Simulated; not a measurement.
# Si2Mo (I4/mmm): stress along the axis against strain, fitted and tested on a withheld row

The database entry behind the starting cell is an old determination (1927), so it need not match the best structure at ambient conditions.

System: Si2Mo (I4/mmm), 2 Si and 1 Mo in the cell. From the study “Si2Mo (I4/mmm): modes against uniaxial strain along c”.

Method: DFT PBEsol, scalar-relativistic, plane waves, PAW; PAW set soft_1. Settings shared by all rows: cutoff 420 eV. The PAW files were made for PBE; the program adapts parts of them to the functional of the run, but their partial waves stay those of PBE, an approximation that was not tested in this session. Only the zone centre was solved, so an instability at another wavevector cannot show here.

Stress is positive in compression; energies are extrapolated to zero smearing, and E0 is that at rest; the edges not held and the atoms are relaxed in each cell; all runs use 20×20×20 k points and Methfessel-Paxton smearing of 0.2 eV.

Results; the value marked ? is withheld:

```tsv
strain (%)	stress along the axis (GPa)
-4	23.10
-3	16.63
-2	10.64
-1	5.11
0	0.00
1	-4.69
2	?
3	-12.93
4	-16.44
```

Q: Choose a law, fit it, and give the withheld stress along the axis (strain = 2 %).

**Law.** Hooke's law makes the stress proportional to the strain at first, and higher-order elasticity bends the line, so a cubic is fitted; stress is positive in compression. In symbols, σ = c0 + c1 x + c2 x² + c3 x³, x in %, with stress along the axis in GPa.

**Fit.** Least squares on 8 rows gives c0 = -0.0054726, c1 = -4.9004, c2 = 0.20789 and c3 = -0.00267.

```tsv
strain (%)	computed	fit	computed − fit
-4	23.10	23.093	0.007
-3	16.63	16.639	-0.009
-2	10.64	10.648	-0.008
-1	5.11	5.105	0.005
0	0.00	-0.005	0.005
1	-4.69	-4.701	0.011
3	-12.93	-12.908	-0.022
4	-16.44	-16.452	0.012
```

The slope at zero strain gives a Young’s modulus of −100 c1 = 490 GPa along c.

**Prediction.** At strain = 2 % the law predicts -8.996 GPa. The computed value is -9.01 GPa, 0.014 below the prediction (0.2 % of it). The row lies between fitted rows, so this is an interpolation. The miss is 1.3 times the rms residual of the fit, 0.011.

Wall times in the study that this comes from, which may hold more runs than are used here (PBEsol, Si2Mo, 3 atoms, cutoff 420 eV), all on 4 threads of Arm Neoverse V1, shared host:

| run | k-mesh | runs | wall time |
| --- | --- | --- | --- |
| cell relaxation | 18×18×18 | 1 | 19 s |
| cell relaxation | 20×20×20 | 9 | 20 to 33 s each |
| DFPT phonons | 20×20×20 | 9 | 81 to 93 s each |

[Logs are printed without paths, hosts, clocks, repeated set-up lines and the standing remarks that a program may print on its own settings, such as how far it seeks lower states.]

[Hosts, paths, dates, database ids (printed as entryN), source tags and the programs' standing remarks are cut or masked in the printed files.]
